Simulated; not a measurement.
**Magnetic state of CaMn2P2 from several starts**

A self-consistent run ends on one state, which hangs on the start. Several orders of CaMn2P2 are therefore started and their energies compared.

Method: PBE; plane-wave spin-polarised DFT, collinear, PAW, self-consistent single point; PAW set soft_1.

**1. The starting structure**

The structure is trigonal, space group P-3m1 (No. 164). Conventional cell: a = 3.795 Å, b = 3.795 Å, c = 6.782 Å, α = 90.00°, β = 90.00°, γ = 120.00°. Nearest to Ca lie 6 P at 2.91 Å. Nearest to Mn lie 4 P at 2.27 to 2.30 Å. Nearest to P lie 4 Mn at 2.27 to 2.30 Å and 3 Ca at 2.91 Å. Farther neighbours are not listed.

**2. Start 1: ferro ++**

A self-consistent run from these starting moments shows which magnetic state they lead to.

All moments start parallel, the simplest order.

Contents of input.yaml:

```yaml
crystal:
  lattice:
    - [3.7945547274, 0.0, 0.0]
    - [-1.8972773637, 3.28618079, 0.0]
    - [0.0, 0.0, 6.781744]
  atoms:
    - { symbol: Ca, position: [0.0, 0.0, 0.0] }
    - { symbol: Mn, position: [0.33333333, 0.66666667, 0.61665], spin: 3.5 }
    - { symbol: Mn, position: [0.66666667, 0.33333333, 0.38335], spin: 3.5 }
    - { symbol: P, position: [0.66666667, 0.33333333, 0.718005] }
    - { symbol: P, position: [0.33333333, 0.66666667, 0.281995] }
magnetization:
  spin_polarized: true
kpoints:
  mp_grid: { grid: [10, 10, 6] }
hamiltonian:
  xc: pbe
  pseudopotentials: { kind: paw, paw: { folder: soft_1 } }
scf:
  occupations: { method: fermi_dirac, width: 0.05 }
  lower_state_search: "off"
checkpoint:
  write: ground.run
  compress: false
  write_wavefunctions: false
  write_every: 100000
```

Command:

```
> dft run input.yaml --threads 4 --pin off --max-ram 8192MiB --backend cpu --events-out ev --progress --plain --runs-dir out
```

Numbers of over 12 decimals in the logs are rounded to 6 here.

The log of the run:

```text
Engine: dft, aarch64-unknown-linux-gnu
Pseudopotentials: kind: paw
Pseudopotential: Ca, paw, valence charge 10, recommended cutoff 420 eV (normal), soft_1/Ca.paw
Pseudopotential: Mn, paw, valence charge 15, recommended cutoff 420 eV (normal), soft_1/Mn.paw
Pseudopotential: P, paw, valence charge 5, recommended cutoff 420 eV (normal), soft_1/P.paw
Functional definition: PBE
  parameter kappa = 0.804
  parameter beta = 0.066725
  exchange = pbe_x(kappa = kappa, mu = beta*pi^2/3)
  correlation = pbe_c(beta = beta)
Crystal: 5 atoms, lattice volume = 84.566 Å³
Basis set: ecut = 420 eV, 1643 PW (Γ)
Bands: 35, of which v1, the nominal top of the filled ones, is band 25 counted from 1 (24 counted from 0)
Symmetry: 12 space group operations
Space group: P-3m1 (ITA 164), of the structure as read, at distance tolerance 4.4e-5 Å
Magnetic group: BNS 164.85 (UNI 1315), of the structure as read, at distance tolerance 4.4e-5 Å
k-points: 72 of 600
Non-local potential: Ca, projectors of the file, l = 0: 3, l = 1: 2, l = 2: 2
Non-local potential: Mn, projectors of the file, l = 0: 3, l = 1: 2, l = 2: 3, l = 3: 1
Non-local potential: P, projectors of the file, l = 0: 2, l = 1: 2, l = 2: 1
PAW form: soft (Blöchl's): semilocal exchange-correlation on the pseudo side does not see the compensation charge
PAW one-centre angular grid: Ca, 110 points (default); XC on 64 Gauss nodes
PAW one-centre angular grid: Mn, 590 points (default); XC on 64 Gauss nodes
PAW one-centre angular grid: P, 110 points (default); XC on 64 Gauss nodes
Initial density: superposition of atomic densities (chi_scale 0.1, normalization cell, long waves kept (reshape's long-wave potential 0.13 eV rms))
Starting moments: Σ|m| = 7 μB on 2 of 5 sites
Initial wavefunctions: pseudopotential atomic-orbital guess
Functional: x = pbe(κ = 0.804, μ = 0.219515), c = pbe(β = 0.066725)
SCF iter   1: F=—  HF=-11129.522594 eV  |F-HF|=—  |Δ(HF+E_count)|=         —  Δρ=4.16e-2 (↑4.16e-2 ↓4.15e-2)  dr2=2.74e0  dr2_m=1.04e0  M=5.060 μB ∫|m|=5.739 μB  β_m=0.30  ethr=3.10e-3  ⟨swp⟩=9.9  Hψ=27356  notcnv=0
preconditioner: auto → Kerker (q_TF=auto, 2.500 Å⁻¹)  [metal: Δε(μ)=0.009 eV  Ē_g=6.493 eV  σ=0.050 eV  W_gap=0.05  n_scr=22 (ndim 8)  ℏωp=20.6 eV  f_vac=0.000  D(μ)=3.93/eV (n_scr^D=36)]
spin=Collinear: Kerker preconditioning applied to the charge; magnetization (m = ρ↑ − ρ↓) channel mixes plain (no charge-response kernel on spin).
SCF iter   2: F=—  HF=-11129.275776 eV  |F-HF|=—  |Δ(HF+E_count)|=   2.47e-1  Δρ=4.41e-2 (↑3.44e-2 ↓4.41e-2)  dr2=1.30e0  dr2_m=1.03e0  M=5.020 μB ∫|m|=5.725 μB  β_m=0.30  ethr=3.10e-3  ⟨swp⟩=2.3  Hψ=7170  notcnv=0  defer=346
Mixer restart at iter 2: flushing history
spin-set hold released at iteration 2 (the charge has settled, or the pull on large starting moments outlasts its swing): the magnetisation degrees of freedom join the quasi-Newton model from the next iteration; the mixer history was flushed
SCF iter   3: F=—  HF=-11129.281272 eV  |F-HF|=—  |Δ(HF+E_count)|=   5.50e-3  Δρ=3.60e-2 (↑2.99e-2 ↓3.60e-2)  dr2=7.55e-1  dr2_m=7.48e-1  M=4.838 μB ∫|m|=5.538 μB  β_m=0.48  ethr=2.60e-3  ⟨swp⟩=2.1  Hψ=5705  notcnv=0  defer=348
SCF iter   4: F=—  HF=-11129.378546 eV  |F-HF|=—  |Δ(HF+E_count)|=   9.73e-2  Δρ=1.52e-2 (↑7.00e-3 ↓1.52e-2)  dr2=1.25e-1  dr2_m=8.70e-2  M=4.282 μB ∫|m|=4.934 μB  β_m=0.64  ethr=1.51e-3  ⟨swp⟩=3.6  Hψ=8390  notcnv=0  defer=352
SCF iter   5: F=—  HF=-11129.414260 eV  |F-HF|=—  |Δ(HF+E_count)|=   3.57e-2  Δρ=1.38e-2 (↑1.38e-2 ↓4.78e-3)  dr2=2.73e-1  dr2_m=1.76e-2  M=3.993 μB ∫|m|=4.566 μB  β_m=0.52  ethr=2.50e-4  ⟨swp⟩=3.8  Hψ=11261  notcnv=0  defer=366
SCF iter   6: F=—  HF=-11129.391550 eV  |F-HF|=—  |Δ(HF+E_count)|=   2.27e-2  Δρ=3.16e-3 (↑3.16e-3 ↓1.66e-3)  dr2=8.31e-3  dr2_m=2.29e-3  M=3.963 μB ∫|m|=4.525 μB  β_m=0.76  ethr=2.50e-4  ⟨swp⟩=2.3  Hψ=7176  notcnv=0  defer=370
SCF iter   7: F=—  HF=-11129.395247 eV  |F-HF|=—  |Δ(HF+E_count)|=   3.70e-3  Δρ=1.35e-3 (↑1.35e-3 ↓6.72e-4)  dr2=3.31e-3  dr2_m=1.84e-4  M=3.914 μB ∫|m|=4.444 μB  β_m=0.80  ethr=1.66e-5  ⟨swp⟩=2.1  Hψ=6602  notcnv=0  defer=370
SCF iter   8: F=—  HF=-11129.395270 eV  |F-HF|=—  |Δ(HF+E_count)|=   2.32e-5  Δρ=4.06e-4 (↑2.96e-4 ↓4.06e-4)  dr2=3.61e-4  dr2_m=9.01e-6  M=3.903 μB ∫|m|=4.430 μB  β_m=0.90  ethr=6.63e-6  ⟨swp⟩=2.0  Hψ=5780  notcnv=0  defer=370
SCF iter   9: F=—  HF=-11129.395296 eV  |F-HF|=—  |Δ(HF+E_count)|=   2.60e-5  Δρ=5.76e-5 (↑4.83e-5 ↓5.76e-5)  dr2=6.59e-6  dr2_m=5.53e-7  M=3.896 μB ∫|m|=4.421 μB  β_m=0.86  ethr=7.22e-7  ⟨swp⟩=2.0  Hψ=5860  notcnv=0  defer=370
SCF iter  10: F=—  HF=-11129.395298 eV  |F-HF|=—  |Δ(HF+E_count)|=   1.60e-6  Δρ=6.84e-5 (↑6.84e-5 ↓5.18e-5)  dr2=1.54e-5  dr2_m=1.10e-7  M=3.895 μB ∫|m|=4.420 μB  β_m=0.86  ethr=1.32e-8  ⟨swp⟩=2.6  Hψ=9414  notcnv=0  defer=370
SCF iter  11: F=—  HF=-11129.395297 eV  |F-HF|=—  |Δ(HF+E_count)|=   7.97e-7  Δρ=1.04e-5 (↑1.04e-5 ↓8.93e-6)  dr2=6.04e-7  dr2_m=2.49e-9  M=3.894 μB ∫|m|=4.420 μB  β_m=0.84  ethr=1.32e-8  ⟨swp⟩=2.0  Hψ=5543  notcnv=0  defer=370
SCF iter  12: F=-11129.395297 eV  HF=-11129.395297 eV  |F-HF|=6.88e-8  |Δ(HF+E_count)|=   8.20e-9  Δρ=4.38e-6 (↑4.38e-6 ↓3.53e-6)  dr2=9.10e-8  dr2_m=1.03e-9  M=3.894 μB ∫|m|=4.420 μB  ethr=2.00e-10  ⟨swp⟩=1.9  Hψ=11267  notcnv=0
SCF 1 converged in 12 iterations: F = -11129.395297 eV  dr2 = 9.10e-8
  greatest PAW one-centre occupation: 1.000 electrons in one spin orbital (limit 2), on the Mn atom at site 2 (counted from 0), in its partial waves of l = 1
SCF converged after 12 iterations
Magnetization: 3.8944 μB (26.9472 up, 23.0528 down)
Absolute magnetization: 4.4221 μB (∫|ρ↑−ρ↓|, with the PAW one-centre terms)
Spin contamination: 0.1340 ħ² per cell (⟨S²⟩ above its minimum at these occupations)
Per-site moments (μB) at R_I (Å): [(-0.00278543, 1.199580), (1.874327, 0.936187122057), (1.874327, 0.936187), (-0.078777, 0.936187), (-0.078777, 0.936187122057)]
Free energy (F): -11129.395297 eV
Harris-Foulkes:  -11129.395297 eV  (|F-HF|=6.88e-8)
Internal energy: -11129.369262 eV  (E = F + TS)
E sigma→0 (E₀):  -11129.382279 eV
Entropy (-TS):   -0.026035 eV (-5.207 meV/atom)
Fermi energy:    11.029237 eV
--- Per-component energies (eV) ---
  E_band       = -648.532935
  E_kinetic    = 1037.290397
  E_local      = -6638.710058  (includes V_loc(G=0)·N_el)
  E_nonlocal   = 1070.861966
  E_hartree    = 2617.871547
  E_xc         = -495.722403
  E_vxc        = -564.976230  (∫ρ·V_xc dr)
  E_paw        = -4636.924931  (= ΣΔE_a)
  E_vpaw       = -788.767515  (= ΣTr[D̂ρ^β])
  E_aug_tail   = 0.000196  (compensation charges beyond the density's cutoff)
  E_ewald      = -4084.035975
  E_smearing   = -0.026035  (= −TS)
  E_closure    = 0.000000  (closes the sum)
  Σ components = -11129.395297   (vs F -11129.395297, Δ=0.00e0)
```

It took 11 s on 4 threads of Arm Neoverse N1, shared host; peak memory 0.56 GiB.

In the SCF lines HF is the Harris–Foulkes energy and dr2 the Hartree energy of the density residual, in eV; the loop may stop once dr2 is under the threshold and the program's other checks hold. Hψ counts applications of the Hamiltonian.

Site moment by atom:

```tsv
atom	site moment (μB)
Ca1	0.00
Mn2	1.87
Mn3	1.87
P4	-0.08
P5	-0.08
```

The run ends ferromagnetic, with moments up to 1.87 μB.

**3. Run 2 (antiferro +−)**

Opposed moments come next; the k mesh has the same density, so that energies compare.

Edit input.yaml of step 2 so:

```diff
@@ -8,3 +8,3 @@
     - { symbol: Mn, position: [0.33333333, 0.66666667, 0.61665], spin: 3.5 }
-    - { symbol: Mn, position: [0.66666667, 0.33333333, 0.38335], spin: 3.5 }
+    - { symbol: Mn, position: [0.66666667, 0.33333333, 0.38335], spin: -3.5 }
     - { symbol: P, position: [0.66666667, 0.33333333, 0.718005] }
```

The log of the run:

```text
[...]
Crystal: 5 atoms, lattice volume = 84.566 Å³
Basis set: ecut = 420 eV, 1643 PW (Γ)
Bands: 35, of which v1, the nominal top of the filled ones, is band 25 counted from 1 (24 counted from 0)
Symmetry: 6 space group operations
[...]
k-points: 72 of 600 (time reversal used)
[...]
Starting moments: Σ|m| = 7 μB on 2 of 5 sites
Starting magnetic order: antiferromagnet; an inversion exchanges its spin sublattices: spin-degenerate at every k-point
[...]
SCF iter   1: F=—  HF=-11129.885442 eV  |F-HF|=—  |Δ(HF+E_count)|=         —  Δρ=2.69e-2 (↑2.69e-2 ↓2.69e-2)  dr2=2.77e0  dr2_m=2.65e-1  M=0.000 μB ∫|m|=6.386 μB  β_m=0.30  ethr=3.10e-3  ⟨swp⟩=8.4  Hψ=27310  notcnv=0  defer=30
[...]
SCF iter  18: F=-11129.400233 eV  HF=-11129.400233 eV  |F-HF|=2.86e-10  |Δ(HF+E_count)|=   1.14e-8  Δρ=3.30e-7 (↑3.30e-7 ↓2.83e-7)  dr2=3.29e-10  dr2_m=2.04e-11  M=-0.000 μB ∫|m|=5.597 μB  ethr=5.57e-11  ⟨swp⟩=2.1  Hψ=9158  notcnv=0
SCF 1 converged in 18 iterations: F = -11129.400233 eV  dr2 = 3.29e-10
[...]
SCF converged after 18 iterations
an eigenvalue changed by more than its tolerance at an iteration that met the thresholds in force, so the SCF went on 2 times, its first undamped step at iteration 15: the last check found none over its tolerance
Magnetization: -0.0000 μB (25.0000 up, 25.0000 down)
Absolute magnetization: 5.5991 μB (∫|ρ↑−ρ↓|, with the PAW one-centre terms)
[...]
Per-site moments (μB) at R_I (Å): [(-2.3991135327714744e-8, 1.199580), (2.359848, 0.936187122057), (-2.359855, 0.936187), (-0.023001, 0.936187), (0.023001, 0.936187122057)]
Free energy (F): -11129.400233 eV
[...]
Internal energy: -11129.363458 eV  (E = F + TS)
E sigma→0 (E₀):  -11129.381845 eV
Entropy (-TS):   -0.036776 eV (-7.355 meV/atom)
Fermi energy:    11.112938 eV
[...]
```

It took 30 s on 4 threads; peak memory 0.56 GiB.

Site moment by atom:

```tsv
atom	site moment (μB)
Ca1	0.00
Mn2	2.36
Mn3	-2.36
P4	-0.02
P5	0.02
```

The run ends antiferromagnetic, with moments up to 2.36 μB, 0.987 meV an atom below the first run in free energy.

**4. Run 3 (antiferro q=(0,1/2,0) +−−+)**

Wavevectors q are in fractions of the reciprocal vectors of the first cell as typed.

This order needs a doubled cell of 10 atoms.

input.yaml, the sections that differ from step 3:

```yaml
crystal:
  lattice:
    - [3.7945547274, 0.0, 0.0]
    - [-3.7945547274, 6.57236158, 0.0]
    - [0.0, 0.0, 6.781744]
  atoms:
    - { symbol: Ca, position: [0.0, 0.0, 0.0] }
    - { symbol: Ca, position: [0.0, 0.5, 0.0] }
    - { symbol: Mn, position: [0.33333333, 0.333333335, 0.61665], spin: 3.5 }
    - { symbol: Mn, position: [0.33333333, 0.833333335, 0.61665], spin: -3.5 }
    - { symbol: Mn, position: [0.66666667, 0.166666665, 0.38335], spin: -3.5 }
    - { symbol: Mn, position: [0.66666667, 0.666666665, 0.38335], spin: 3.5 }
    - { symbol: P, position: [0.66666667, 0.166666665, 0.718005] }
    - { symbol: P, position: [0.66666667, 0.666666665, 0.718005] }
    - { symbol: P, position: [0.33333333, 0.333333335, 0.281995] }
    - { symbol: P, position: [0.33333333, 0.833333335, 0.281995] }
kpoints:
  mp_grid: { grid: [10, 5, 6] }
# magnetization, hamiltonian, scf, checkpoint: as in step 3
```

The log of the run:

```text
[...]
Crystal: 10 atoms, lattice volume = 169.131 Å³
Basis set: ecut = 420 eV, 3291 PW (Γ)
Bands: 69, of which v1, the nominal top of the filled ones, is band 50 counted from 1 (49 counted from 0)
Symmetry: 4 space group operations
[...]
k-points: 96 of 300
[...]
Starting moments: Σ|m| = 14 μB on 4 of 10 sites
[...]
Free energy (F): -22258.636558 eV
[...]
Internal energy: -22258.557009 eV  (E = F + TS)
E sigma→0 (E₀):  -22258.596783 eV
Entropy (-TS):   -0.079549 eV (-7.955 meV/atom)
Fermi energy:    11.067226 eV
[...]
[key lines of the parts left out:]
SCF converged after 14 iterations
Magnetization: 0.0000 μB (50.0000 up, 50.0000 down)
```

The job ended after 41 s (4 threads; peak memory 1.4 GiB).

Site moment by atom:

```tsv
atom	site moment (μB)
Ca1	0.01
Ca2	-0.01
Mn3	2.05
Mn4	-2.05
Mn5	-2.05
Mn6	2.05
P7	0.01
P8	-0.01
P9	-0.01
P10	0.01
```

The run ends antiferromagnetic, with moments up to 2.05 μB, 15.4 meV an atom above the first run in free energy.

**5. Start 4: antiferro q=(0,0,1/2) +−−+**

A self-consistent run from these starting moments shows which magnetic state they lead to.

The cell is doubled to 10 atoms to hold this order.

This run holds the same structure in another cell (b 7.589 → 3.795 Å, c 6.782 → 13.563 Å).

input.yaml, the sections that differ from step 4:

```yaml
crystal:
  lattice:
    - [3.7945547274, 0.0, 0.0]
    - [-1.8972773637, 3.28618079, 0.0]
    - [0.0, 0.0, 13.563488]
  atoms:
    - { symbol: Ca, position: [0.0, 0.0, 0.0] }
    - { symbol: Ca, position: [0.0, 0.0, 0.5] }
    - { symbol: Mn, position: [0.33333333, 0.66666667, 0.308325], spin: 3.5 }
    - { symbol: Mn, position: [0.33333333, 0.66666667, 0.808325], spin: -3.5 }
    - { symbol: Mn, position: [0.66666667, 0.33333333, 0.191675], spin: -3.5 }
    - { symbol: Mn, position: [0.66666667, 0.33333333, 0.691675], spin: 3.5 }
    - { symbol: P, position: [0.66666667, 0.33333333, 0.3590025] }
    - { symbol: P, position: [0.66666667, 0.33333333, 0.8590025] }
    - { symbol: P, position: [0.33333333, 0.66666667, 0.1409975] }
    - { symbol: P, position: [0.33333333, 0.66666667, 0.6409975] }
kpoints:
  mp_grid: { grid: [10, 10, 3] }
# magnetization, hamiltonian, scf, checkpoint: as in step 4
```

The log of the run:

```text
[...]
Crystal: 10 atoms, lattice volume = 169.131 Å³
Basis set: ecut = 420 eV, 3321 PW (Γ)
Bands: 69, of which v1, the nominal top of the filled ones, is band 50 counted from 1 (49 counted from 0)
[... 1 set-up line left out ...]
[...]
k-points: 36 of 300
[...]
Starting moments: Σ|m| = 14 μB on 4 of 10 sites
[...]
Free energy (F): -22258.757596 eV
[...]
Internal energy: -22258.685449 eV  (E = F + TS)
E sigma→0 (E₀):  -22258.721522 eV
Entropy (-TS):   -0.072147 eV (-7.215 meV/atom)
Fermi energy:    11.102891 eV
[...]
[key lines of the parts left out:]
SCF converged after 14 iterations
Magnetization: 0.0000 μB (50.0000 up, 50.0000 down)
```

The job ended after 15 s (4 threads; peak memory 0.88 GiB; 57 s of CPU time).

The run ends antiferromagnetic, with moments up to 2.33 μB, 3.30 meV an atom above the first run in free energy.

**6. The states side by side**

Lowest of the starts tried; no proof of the ground state. Ranking, by row:

```tsv
typed order	final state	order kept	energy over the lowest (meV an atom)	energy (meV a magnetic atom)	largest moment (μB)	net moment (μB a cell)	atoms
antiferro +-	antiferromagnetic	yes	0	0	2.36	0	5
ferro ++	ferromagnetic	yes	0.987	2.468	1.874	3.894	5
antiferro q=(0,0,1/2) +--+	antiferromagnetic	yes	4.287	10.72	2.326	0	10
antiferro q=(0,1/2,0) +--+	antiferromagnetic	yes	16.39	40.98	2.048	0	10
```

**7. Do the couplings give these energies?**

Couplings from a run on the lowest state (constrained moments), for some of the shells:

```tsv
pair	distance (Å)	mean J (meV)	range within the shell (meV)
Mn–Mn	2.70	-7.66	0
Mn–Mn	3.79	-6.32	0
Mn–Mn	4.66	7.98	0
Mn–Mn	5.64	-1.39	0
Mn–Mn	6.01	-1.03	0
Mn–Mn	6.57	2.05	0
Mn–Mn	6.78	-0.528	0
Mn–Mn	6.80	-1.15	0
Mn–Mn	8.65	-1.22	0
Mn–Mn	8.90	-1.70	0
Mn–Mn	9.68	0.944	0
Mn–Mn	11.07	-1.42	0
```

With E = −Σ J e·e over ordered pairs, summed pair by pair out to 11.50 Å, the orders cost (meV a magnetic atom):

```tsv
typed order	self-consistent	from the couplings
antiferro +-	0.0	0.0
ferro ++	2.5	33.3
antiferro q=(0,0,1/2) +--+	10.7	9.8
antiferro q=(0,1/2,0) +--+	41.0	-53.5
```

**8. Summary of results**

| Item | Value |
| --- | --- |
| lowest state found | antiferromagnetic (typed antiferro +−) |
| largest site moment in that state | 2.36 μB |
| net moment a cell in that state | 0 μB |
| next state | ferromagnetic, 2.47 meV a magnetic atom higher |

Of the runs that finished, the antiferromagnetic state from the start «antiferro +−» lies lowest, with moments up to 2.36 μB, 2.5 meV a magnetic atom below the next, a ferromagnetic state. A coupling run on the lowest state with moments reads a negative rotation (-118 meV a cell at q = (0.20, 0.40, 0.17) of its cell, a point of a coarse mesh), so another order, collinear or not, may lie lower; for orders in the ranking the self-consistent energies outweigh this reading. The couplings rank the orders otherwise than the self-consistent runs; why was not tested. The smearing matters: by the energies extrapolated to zero width, «ferro ++» would come first. These are free energies at a smearing of 0.05 eV.

To bear in mind: Only free energies at a smearing of 0.05 eV are compared; with states at the Fermi level the differences shift at zero width. Only the starts of this study were tried, which is no proof of the ground state: further patterns and wavevectors are not in the ranking. The cell is a computed entry of a database, at its computed volume; whether it is the phase that this substance takes at low temperature was not checked, so the results belong to this structure alone. The program's own search for lower states was off in the run that this rests on.

[Logs and program files are shortened in this print: banners, set-up blocks, solver, clock and traceback lines can be left out without a mark of their own.]

[Logs are printed without paths, hosts, clocks, repeated set-up lines and the standing remarks that a program may print on its own settings, such as how far it seeks lower states.]

[Hosts, paths, dates, database ids (printed as entryN), source tags and the programs' standing remarks are cut or masked in the printed files.]

[Where a cell is said to come from a database of computed structures, the database is the Materials Project.]
